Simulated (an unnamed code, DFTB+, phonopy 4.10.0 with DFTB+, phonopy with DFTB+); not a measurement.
# LiHg (Pm-3m): cheap methods against DFT phonons

What does a cheap method lose on the vibrations of LiHg (Pm-3m)?

Method: DFT PBEsol, scalar-relativistic, plane waves, PAW (first level), in the unnamed code.

This is a report of a sequence of runs, with most program output left out.

The database entry behind the starting cell differs from later determinations by our own check (0.1 to 0.3 % short, probably kX units), so it need not match the best structure at ambient conditions.

## 1. Starting point

The structure is cubic, space group Pm-3m (No. 221). Conventional cell: a = 3.287 Å, b = 3.287 Å, c = 3.287 Å, α = 90.00°, β = 90.00°, γ = 90.00°. Li has 8 Hg at 2.85 Å nearest. Hg has 8 Li at 2.85 Å nearest. Farther neighbours are not listed.

## 2. A first look

A cheap run with smearing and empty bands tells whether the crystal has a gap, which sets the smearing width and the k meshes later on.

File input.yaml:

```yaml
crystal:
  lattice:
    - [3.287, 0.0, 0.0]
    - [0.0, 3.287, 0.0]
    - [0.0, 0.0, 3.287]
  atoms:
    - { symbol: Li, position: [0.0, 0.0, 0.0] }
    - { symbol: Hg, position: [0.5, 0.5, 0.5] }
kpoints:
  mp_grid: { grid: [6, 6, 6] }
hamiltonian:
  xc: pbesol
scf:
  occupations: { method: gaussian, width: 0.1 }
output:
  forces: true
  stress: true
  eigenvalues: true
```

Run with:

```console
> dft run input.yaml --threads 2 --pin off --max-ram 5120MiB --backend cpu --events-out ev --progress --plain --runs-dir out
```

It took 0.54 s on 2 threads of AMD EPYC 7R43, shared host; peak memory 0.33 GiB.

Worked out from the results:

| Item | Value |
| --- | --- |
| pressure | -0.4068 GPa |
| volume per atom | 17.76 Å³ |
| gap on the k-mesh | 0 eV |

No gap opens on this mesh, so smearing is kept; the start stands at -0.41 GPa.

## 3. Relaxing the cell and atoms

Harmonic phonons need atoms free of forces, and the cell at zero pressure is wanted, so the reference level first brings cell and atoms to rest.

input.yaml, the sections that differ from step 2:

```yaml
kpoints:
  mp_grid: { grid: [12, 12, 12] }
output:
  forces: true
  stress: true
  eigenvalues: true
  write_density: true
  write_potential: true
  elf: true
  volumetric_format: npy
relax:
  adjacent_minimum: "off"
  f_tol: 0.005
  max_steps: 80
  cell: { stress_tol: 0.05 }
# crystal, hamiltonian, scf: as in step 2
```

The job ended after 4.9 s (2 threads; peak memory 0.4 GiB; 9.3 s of CPU time).

The steps of the relaxation:

| step | energy less that of the first step (eV) | largest force component (eV/Å) | pressure (GPa) | volume (Å³) |
| --- | --- | --- | --- | --- |
| 1 | 0.0000 | 0.0000 | -1.01 | 35.51 |
| 2 | -0.0029 | 0.0000 | 0.41 | 34.22 |
| 3 | -0.0033 | 0.0000 | -0.02 | 34.58 |
| 4* | -0.0031 | 0.0000 | -0.02 | 34.58 |

Relaxation steps marked * repeat the geometry before them on a plane-wave basis chosen anew for their cell, so energy and pressure can jump there.

The run keeps the 48 symmetry operations that it works with, so distortions that break them were not tested.

| conventional cell, symmetrised | before | after | change |
| --- | --- | --- | --- |
| a (Å) | 3.287 | 3.258 | -0.9 % |
| b (Å) | 3.287 | 3.258 | -0.9 % |
| c (Å) | 3.287 | 3.258 | -0.9 % |
| volume (Å³/atom) | 17.76 | 17.29 | -2.6 % |

The relaxed structure:

```xyz
2
Lattice="3.2581 0.0000 0.0000 0.0000 3.2581 0.0000 0.0000 0.0000 3.2581" Properties=species:S:1:pos:R:3 pbc="T T T"
Li    0.0000    0.0000    0.0000
Hg    1.6290    1.6290    1.6290
```

Worked out from the results:

| Quantity | Value |
| --- | --- |
| pressure | -0.02081 GPa |
| volume per atom | 17.29 Å³ |

## 4. Tight relaxation

Linear response wants forces and stress near zero, so the relaxation is tightened. Mesh or smearing change with it, which can move the cell a little.

File input.yaml:

```yaml
crystal:
  lattice:
    - [3.2580842251, 0.0, 0.0]
    - [0.0, 3.2580842251, 0.0]
    - [0.0, 0.0, 3.2580842251]
  atoms:
    - { symbol: Li, position: [0.0, 0.0, 0.0] }
    - { symbol: Hg, position: [0.5, 0.5, 0.5] }
kpoints:
  mp_grid: { grid: [12, 12, 12] }
hamiltonian:
  xc: pbesol
scf:
  occupations: { method: methfessel_paxton, width: 0.15 }
output:
  forces: true
  stress: true
  eigenvalues: true
relax:
  adjacent_minimum: "off"
  f_tol: 0.001
  max_steps: 60
  cell: { stress_tol: 0.01 }
```

Run time: 6.5 s. Hardware: 2 threads; peak memory 0.4 GiB.

Little changed from the start: no atom moved by 0.005 Å and no cell edge by 0.1 %.

Numbers from this step:

| Quantity | Value |
| --- | --- |
| pressure | -3.12e-4 GPa |
| volume per atom | 17.28 Å³ |

The pressure is down to 3.1e-4 GPa, small enough for phonons.

## 5. Linear response in the unnamed code

Linear response needs no supercell and no finite shift, so it serves as the reference.

File input.yaml:

```yaml
crystal:
  lattice:
    - [3.2572816513, 0.0, 0.0]
    - [0.0, 3.2572816513, 0.0]
    - [0.0, 0.0, 3.2572816513]
  atoms:
    - { symbol: Li, position: [0.0, 0.0, 0.0] }
    - { symbol: Hg, position: [0.5, 0.5, 0.5] }
kpoints:
  mp_grid: { grid: [12, 12, 12] }
hamiltonian:
  xc: pbesol
scf:
  occupations: { method: methfessel_paxton, width: 0.15 }
output:
  eigenvalues: true
phonons:
  method: dfpt
  qmesh: [3, 3, 3]
  temperatures: { t_max: 1000, t_step: 50 }
  qpath:
    path:
      - [[0.0, 0.0, 0.0], [0.0, 0.5, 0.0], [0.5, 0.5, 0.0], [0.0, 0.0, 0.0], [0.5, 0.5, 0.5], [0.0, 0.5, 0.0]]
      - [[0.5, 0.5, 0.5], [0.5, 0.5, 0.0]]
    npoints: 12
```

Elapsed: 2.2 min, on 2 threads; peak memory 1.4 GiB.

Numbers from this step:

```yaml
sum_rule_residual_before_enforcement: 5.11e-5 eV/Å²
lowest_frequency_on_the_path: 0 cm⁻¹
share_of_modes_beyond_3i_cm_minus1_on_the_dense_interpolated_mesh: 0
mean_frequency: 174.3 cm⁻¹
debye_temperature_second_moment: 401 K
logarithmic_mean_frequency: 118.3 cm⁻¹
highest_optical_zone_centre_mode_no_lo_to_term: 275.1 cm⁻¹
lowest_optical_zone_centre_mode: 275.1 cm⁻¹
lowest_mode_on_the_q_mesh_acoustic_ones_at_the_zone_centre_apart: 32.45 cm⁻¹
zero_point_energy_per_atom: 32.41 meV
heat_capacity_at_300_k: 22.93 J/(mol atoms K)
vibrational_entropy_at_300_k: 40.15 J/(mol atoms K)
```

Frequencies (cm⁻¹) at each irreducible wavevector; negative means imaginary. Frequencies by wavevector:

| q (fractions) | star | mode 1 | mode 2 | mode 3 | mode 4 | mode 5 | mode 6 |
| --- | --- | --- | --- | --- | --- | --- | --- |
| 0 0 0 | 1 | 0 | 0 | 0 | 275.1 | 275.1 | 275.1 |
| 0 0 0.3333 | 6 | 47.24 | 47.24 | 58.36 | 291.1 | 291.1 | 314.3 |
| 0 0.3333 0.3333 | 12 | 32.45 | 48.86 | 53.4 | 281.2 | 302.7 | 307.8 |
| 0.3333 0.3333 0.3333 | 8 | 48.6 | 55.36 | 55.36 | 305.5 | 313.9 | 313.9 |

No LO-TO term; unit eigenvectors of the mass-weighted matrix. The modes at Γ (shares of kinetic energy by element, %):

| mode | frequency (cm⁻¹) | symmetry | Li % | Hg % |
| --- | --- | --- | --- | --- |
| 1 | 0.0 | T1u | 3 | 97 |
| 2 | 0.0 | T1u | 3 | 97 |
| 3 | 0.0 | T1u | 3 | 97 |
| 4 | 275.1 | T1u | 97 | 3 |
| 5 | 275.1 | T1u | 97 | 3 |
| 6 | 275.1 | T1u | 97 | 3 |

Displacements in mode 6 (275.1 cm⁻¹), the largest set to 1:
```
Li1  0.00 -0.08  1.00
Hg2  0.00  0.00 -0.03
```

The lowest mode on the 3×3×3 mesh, acoustic ones at Γ apart, lies at 32 cm⁻¹.

## 6. Forces on displaced supercells, DFTB+ GFN1-xTB

Moving one atom of a 3×3×3 supercell by 0.02 Å and reading all forces gives a row of force constants; symmetry keeps the number of cells small. Extended tight binding keeps a minimal basis and fitted matrix elements, to save cost against DFT; its parameters were fitted to molecules.

This step: GFN1-xTB tight binding, periodic (DFTB+ 25.1).

File forces.py:

```python
import os
import numpy as np
from ase.io import read, write
from ase.units import Rydberg
from ase.calculators.dftb import Dftb
from glob import glob

def calculator(label):
    return Dftb(label=label, directory=label, kpts={'size': (4, 4, 4), 'gamma': True}, Hamiltonian_='xTB', Hamiltonian_Method='GFN1-xTB', Hamiltonian_SCCTolerance=1e-8, Hamiltonian_MaxSCCIterations=200, Hamiltonian_Filling='Fermi { Temperature [K] = 1160 }', Hamiltonian_Mixer='Broyden { MixingParameter = 0.1 }')

forces = []
for name in sorted(glob('POSCAR-*')):
    atoms = read(name, format='vasp')
    atoms.calc = calculator(name.replace('POSCAR', 'disp'))
    forces.append(atoms.get_forces())
    print(name, 'energy', round(atoms.get_potential_energy(), 6), 'eV  largest force', round(float(abs(forces[-1]).max()), 5), 'eV/A', flush=True)
np.save('forces.npy', np.array(forces))
```

File POSCAR:

```
Li Hg
 1.0000000000000000
     3.2572816512627507   -0.0000000000000000    0.0000000000000000
    -0.0000000000000000    3.2572816512627507    0.0000000000000000
     0.0000000000000000    0.0000000000000000    3.2572816512627507
 Li  Hg 
   1   1
Direct
 -0.0000000000000000 -0.0000000000000000 -0.0000000000000000
  0.5000000000000000  0.5000000000000000  0.5000000000000000
```

File displace.py:

```python
import phonopy
from phonopy.interface.calculator import read_crystal_structure, write_supercells_with_displacements
cell, info = read_crystal_structure('POSCAR', interface_mode='vasp')
ph = phonopy.Phonopy(cell, supercell_matrix=[3, 3, 3], primitive_matrix='P')
ph.generate_displacements(distance=0.02)
write_supercells_with_displacements('vasp', ph.supercell, ph.supercells_with_displacements)
ph.save('phonopy_disp.yaml')
print(len(ph.supercells_with_displacements), 'displaced supercells of', len(ph.supercell), 'atoms')
```

Run with:

```console
> python displace.py
> OMP_NUM_THREADS=2 python forces.py
```

The largest force components lie between 0.038 and 0.041 eV/Å.

## 7. From forces to phonons, DFTB+ GFN1-xTB

Forces over shifts give the constants, symmetry fills in the rest, and the drift of the forces is removed so that the acoustic modes vanish at Γ. Only wavevectors that fit the supercell are exact.

File phonons.py:

```python
import numpy as np
import phonopy

ph = phonopy.load('phonopy_disp.yaml', produce_fc=False, is_nac=False)
f = np.load('forces.npy')
ph.forces = f - f.mean(axis=1, keepdims=True)
ph.produce_force_constants()
ph.symmetrize_force_constants()
ph.run_mesh([3, 3, 3], is_gamma_center=True)
m = ph.get_mesh_dict()
for q, w, x in zip(m['qpoints'], m['weights'], m['frequencies']):
    print('q', np.round(q, 4), 'weight', w, 'THz', np.round(x, 3))
ph.run_mesh([15, 15, 15], is_gamma_center=True)
ph.run_thermal_properties(temperatures=[100, 300], cutoff_frequency=0.05)
for t, F, S, C in zip(*ph.thermal_properties.thermal_properties):
    print(f'T {t:.0f} K  F {F:.3f} kJ/mol  S {S:.3f} J/K/mol  Cv {C:.3f} J/K/mol')
```

Run with:

```console
> python phonons.py
```

Numbers from this step:

| Item | Value |
| --- | --- |
| mean frequency | 157.7 cm⁻¹ |
| Debye temperature (second moment) | 367 K |
| logarithmic mean frequency | 102.1 cm⁻¹ |
| highest optical zone-centre mode (no LO-TO term) | 210.0 cm⁻¹ |
| lowest optical zone-centre mode | 210.0 cm⁻¹ |
| lowest mode on the q mesh (acoustic ones at the zone centre apart) | 18.33 cm⁻¹ |
| zero-point energy per atom | 29.34 meV |
| heat capacity at 300 K | 23.23 J/(mol atoms K) |
| vibrational entropy at 300 K | 43.69 J/(mol atoms K) |

No LO-TO term; unit eigenvectors of the mass-weighted matrix. The modes at Γ (shares of kinetic energy by element, %):

| mode | frequency (cm⁻¹) | symmetry | Li % | Hg % |
| --- | --- | --- | --- | --- |
| 1 | 0.0 | T1u | 3 | 97 |
| 2 | 0.0 | T1u | 3 | 97 |
| 3 | 0.0 | T1u | 3 | 97 |
| 4 | 210.0 | T1u | 97 | 3 |
| 5 | 210.0 | T1u | 97 | 3 |
| 6 | 210.0 | T1u | 97 | 3 |

Frequencies (cm⁻¹) at each irreducible wavevector; negative means imaginary. Frequencies by wavevector:

| q (fractions) | star | mode 1 | mode 2 | mode 3 | mode 4 | mode 5 | mode 6 |
| --- | --- | --- | --- | --- | --- | --- | --- |
| 0 0 0 | 1 | 0 | 0 | 0 | 210 | 210 | 210 |
| 0.3333 0 0 | 6 | 25.63 | 25.63 | 55.63 | 244.6 | 244.6 | 306.1 |
| 0.3333 0.3333 0 | 12 | 18.33 | 35.81 | 55.86 | 244.5 | 281.4 | 307.7 |
| 0.3333 0.3333 0.3333 | 8 | 53.24 | 53.24 | 59.39 | 259.7 | 259.7 | 328.2 |

Phonopy, no LO-TO term. Phonon branches along the path, in cm⁻¹:

| point | branch 1 | branch 2 | branch 3 | branch 4 | branch 5 | branch 6 |
| --- | --- | --- | --- | --- | --- | --- |
| Γ | 0 | 0 | 0 | 210 | 210 | 210 |
| halfway | 24 | 24 | 47 | 233 | 233 | 277 |
| X | 26 | 26 | 62 | 256 | 256 | 332 |
| halfway | 19 | 42 | 55 | 248 | 280 | 317 |
| M | 5 | 51 | 51 | 241 | 302 | 302 |
| halfway | 23 | 24 | 53 | 241 | 260 | 297 |
| Γ | 0 | 0 | 0 | 210 | 210 | 210 |
| halfway | 36 | 36 | 52 | 246 | 246 | 327 |
| R | 68 | 68 | 68 | 289 | 289 | 289 |
| halfway | 43 | 50 | 62 | 231 | 306 | 308 |
| X | 26 | 26 | 62 | 256 | 256 | 332 |
| jump to R | 68 | 68 | 68 | 289 | 289 | 289 |
| halfway | 48 | 63 | 63 | 266 | 295 | 295 |
| M | 5 | 51 | 51 | 241 | 302 | 302 |

The phonon density of states has structure finer than the step of the table below, so its rows give means over 10 cm⁻¹, whole bins alone (the curve runs from -10 to 352 cm⁻¹). Peaks (cm⁻¹: height): Hg 26.4: 0.0794, 56.1: 0.0973; Li 242.8: 0.0582, 297.5: 0.0327, 311.2: 0.0393.

Phonopy on the run's constants, 17x17x17 mesh, Gaussian sigma 2.6 cm-1. Phonon density of states against wavenumber; means over each step; values in 1/cm⁻¹/cell:

| wavenumber (cm⁻¹) | Hg | Li |
| --- | --- | --- |
| 0 | 5.5e-4 | 1.4e-5 |
| 10 | 0.00836 | 1.5e-4 |
| 20 | 0.0457 | 4.8e-4 |
| 30 | 0.0594 | 5.9e-4 |
| 40 | 0.0423 | 5.4e-4 |
| 50 | 0.0624 | 7.6e-4 |
| 60 | 0.0695 | 7.2e-4 |
| 70 | 0.00831 | 4.6e-5 |
| 80 | 1.1e-5 | 0 |
| 90 | 0 | 0 |
| 100 | 0 | 0 |
| 110 | 0 | 0 |
| 120 | 0 | 0 |
| 130 | 0 | 0 |
| 140 | 0 | 0 |
| 150 | 0 | 0 |
| 160 | 0 | 0 |
| 170 | 0 | 0 |
| 180 | 0 | 0 |
| 190 | 0 | 0 |
| 200 | 0 | 6.5e-6 |
| 210 | 3.4e-5 | 0.00115 |
| 220 | 1.3e-4 | 0.00537 |
| 230 | 2.6e-4 | 0.0239 |
| 240 | 3.2e-4 | 0.0541 |
| 250 | 2.3e-4 | 0.0302 |
| 260 | 2.6e-4 | 0.0184 |
| 270 | 3.2e-4 | 0.0187 |
| 280 | 3.5e-4 | 0.0207 |
| 290 | 4.2e-4 | 0.0259 |
| 300 | 4.2e-4 | 0.0278 |
| 310 | 3.4e-4 | 0.0338 |
| 320 | 1.9e-4 | 0.0284 |
| 330 | 3.2e-5 | 0.00813 |
| 340 | 0 | 1.6e-4 |

Harmonic thermodynamic functions per atom, summed over the density of states scaled to three modes an atom; melting is ignored. Thermodynamic functions:

| T (K) | F_vib (meV/atom) | S (J/mol-atom/K) | C_V (J/mol-atom/K) |
| --- | --- | --- | --- |
| 0 | 29.34 | 0 | 0 |
| 50 | 26.51 | 12.15 | 11.31 |
| 100 | 17.67 | 21.45 | 16.05 |
| 200 | -11.82 | 34.59 | 21.47 |
| 300 | -52.64 | 43.69 | 23.23 |
| 400 | -101.6 | 50.48 | 23.95 |
| 500 | -156.8 | 55.87 | 24.29 |
| 600 | -217.1 | 60.31 | 24.49 |
| 700 | -281.6 | 64.1 | 24.61 |
| 800 | -349.8 | 67.39 | 24.68 |
| 900 | -421.1 | 70.3 | 24.74 |
| 1000 | -495.4 | 72.91 | 24.78 |

The top of the spectrum, reached at another wavevector, goes from 330.9 cm⁻¹ in the first level to 332.4 cm⁻¹ in the same cell, which was relaxed with PBEsol and not with GFN1-xTB.

## 8. The two compared: unnamed-code PBEsol and DFTB+ GFN1-xTB

Modes are matched by rank at each shared wavevector, so modes of unlike symmetry can be paired where their order differs.

Numbers from this step:

```
root-mean-square difference             : 34.86 cm⁻¹
largest difference                      : 65.12 cm⁻¹
root-mean-square difference on the path : 28.5 cm⁻¹
largest difference on the path          : 64.6 cm⁻¹
```

The 12 of 21 modes that differ most. Frequencies side by side:

| q (reciprocal lattice) | mode | unnamed-code PBEsol (cm⁻¹) | DFTB+ GFN1-xTB (cm⁻¹) |
| --- | --- | --- | --- |
| 0 0 0 | 4 | 275.1 | 210 |
| 0 0 0 | 5 | 275.1 | 210 |
| 0 0 0 | 6 | 275.1 | 210 |
| 0 0 0.3333 | 1 | 47.24 | 25.63 |
| 0 0 0.3333 | 2 | 47.24 | 25.63 |
| 0 0 0.3333 | 4 | 291.1 | 244.6 |
| 0 0 0.3333 | 5 | 291.1 | 244.6 |
| 0 0.3333 0.3333 | 4 | 281.2 | 244.5 |
| 0 0.3333 0.3333 | 5 | 302.7 | 281.4 |
| 0.3333 0.3333 0.3333 | 4 | 305.5 | 259.7 |
| 0.3333 0.3333 0.3333 | 5 | 313.9 | 259.7 |
| 0.3333 0.3333 0.3333 | 6 | 313.9 | 328.2 |

Lines: unnamed-code PBEsol. Phonon branches along the path, in cm⁻¹:

| point | branch 1 | branch 2 | branch 3 | branch 4 | branch 5 | branch 6 |
| --- | --- | --- | --- | --- | --- | --- |
| Γ | 0 | 0 | 0 | 275 | 275 | 275 |
| halfway | 40 | 40 | 49 | 286 | 286 | 302 |
| X | 53 | 53 | 66 | 296 | 296 | 326 |
| halfway | 42 | 49 | 54 | 284 | 300 | 315 |
| M | 22 | 22 | 56 | 271 | 304 | 304 |
| halfway | 31 | 48 | 57 | 285 | 298 | 304 |
| Γ | 0 | 0 | 0 | 275 | 275 | 275 |
| halfway | 48 | 48 | 52 | 298 | 302 | 302 |
| R | 62 | 62 | 62 | 331 | 331 | 331 |
| halfway | 45 | 48 | 58 | 295 | 308 | 316 |
| X | 53 | 53 | 66 | 296 | 296 | 326 |
| R | 62 | 62 | 62 | 331 | 331 | 331 |
| halfway | 49 | 49 | 59 | 302 | 317 | 317 |
| M | 22 | 22 | 56 | 271 | 304 | 304 |

The same for DFTB+ GFN1-xTB:

| point | branch 1 | branch 2 | branch 3 | branch 4 | branch 5 | branch 6 |
| --- | --- | --- | --- | --- | --- | --- |
| Γ | 0 | 0 | 0 | 210 | 210 | 210 |
| X | 26 | 26 | 62 | 256 | 256 | 332 |
| M | 5 | 51 | 51 | 241 | 302 | 302 |
| Γ | 0 | 0 | 0 | 210 | 210 | 210 |
| R | 68 | 68 | 68 | 289 | 289 | 289 |
| X | 26 | 26 | 62 | 256 | 256 | 332 |
| R | 68 | 68 | 68 | 289 | 289 | 289 |
| M | 5 | 51 | 51 | 241 | 302 | 302 |

Differences on the mesh leave out the acoustic modes at Γ and count each listed wavevector once.

The largest difference on the solved modes is 65.1 cm⁻¹, 20 % of the first level's highest frequency, between 275 and 210 cm⁻¹ as paired by rank.

## 9. Relaxing the cell, DFTB+ GFN1-xTB

A level has its own equilibrium cell, which is sought here; levels that aren't relaxed below take the first one's cell. 

File relax.py:

```python
import os
import numpy as np
from ase.io import read, write
from ase.units import Rydberg
from ase.calculators.dftb import Dftb
from ase.constraints import FixSymmetry
from ase.optimize import BFGS
from ase.filters import FrechetCellFilter

def calculator(label):
    return Dftb(label=label, directory=label, kpts={'size': (12, 12, 12), 'gamma': True}, Hamiltonian_='xTB', Hamiltonian_Method='GFN1-xTB', Hamiltonian_SCCTolerance=1e-8, Hamiltonian_MaxSCCIterations=200, Hamiltonian_Filling='Fermi { Temperature [K] = 1160 }', Hamiltonian_Mixer='Broyden { MixingParameter = 0.1 }')

atoms = read('POSCAR')
atoms.set_constraint(FixSymmetry(atoms))
atoms.calc = calculator('relax')
opt = BFGS(FrechetCellFilter(atoms), trajectory='relax.traj')
if not opt.run(fmax=0.002, steps=60):
    raise RuntimeError('relaxation not converged')
print('cell', atoms.cell.cellpar().round(4), 'volume per atom', round(atoms.get_volume() / len(atoms), 4))
atoms.set_constraint()
if not os.environ.get('OMPI_COMM_WORLD_RANK', '0').strip('0'):
    write('POSCAR_relaxed', atoms, format='vasp', direct=True, parallel=False)
```

POSCAR is that of step 6.

Run with:

```console
> OMP_NUM_THREADS=2 python relax.py
```

Relaxation path:

| step | energy less that of the first step (eV) | volume (Å³) |
| --- | --- | --- |
| 1 | 0.0000 | 34.56 |
| 2 | -0.1497 | 36.02 |
| 3 | -1.2209 | 47.32 |
| 4 | -1.3637 | 54.06 |
| 5 | -1.4577 | 72.97 |
| 6 | -1.4649 | 68.76 |
| 7 | -1.4649 | 68.91 |

| cell as run | before | after | change |
| --- | --- | --- | --- |
| a (Å) | 3.257 | 4.100 | +25.9 % |
| b (Å) | 3.257 | 4.100 | +25.9 % |
| c (Å) | 3.257 | 4.100 | +25.9 % |
| volume (Å³/atom) | 17.28 | 34.46 | +99.4 % |

Final coordinates:

```xyz
2
Lattice="4.0998 0.0000 0.0000 0.0000 4.0998 0.0000 0.0000 0.0000 4.0998" Properties=species:S:1:pos:R:3 pbc="T T T"
Li    0.0000    0.0000    0.0000
Hg    2.0499    2.0499    2.0499
```

Worked out from the results:

```yaml
volume_per_atom: 34.46 Å³
```

Its volume is 99.4 % above that of the first level.

## 10. Forces on displaced supercells, DFTB+ GFN1-xTB (own cell)

forces.py is that of step 6.

File POSCAR:

```
Li Hg
 1.0000000000000000
     4.0998342999999986    0.0000000000000000    0.0000000000000000
     0.0000000000000000    4.0998342999999986    0.0000000000000000
     0.0000000000000000    0.0000000000000000    4.0998342999999986
 Li  Hg 
   1   1
Direct
  0.0000000000000000  0.0000000000000000  0.0000000000000000
  0.5000000000000000  0.5000000000000000  0.5000000000000000
```

displace.py is that of step 6.

Run with:

```console
> python displace.py
> OMP_NUM_THREADS=2 python forces.py
```

The largest force components lie between 0.0073 and 0.0094 eV/Å.

[end of part 1 of 2]

[Host names and launcher messages were left out of these logs when they were recorded.]

[Logs are printed without paths, hosts, clocks, repeated set-up lines and the standing remarks that a program may print on its own settings, such as how far it seeks lower states.]

[Hosts, paths, dates, database ids (printed as entryN), source tags and the programs' standing remarks are cut or masked in the printed files.]
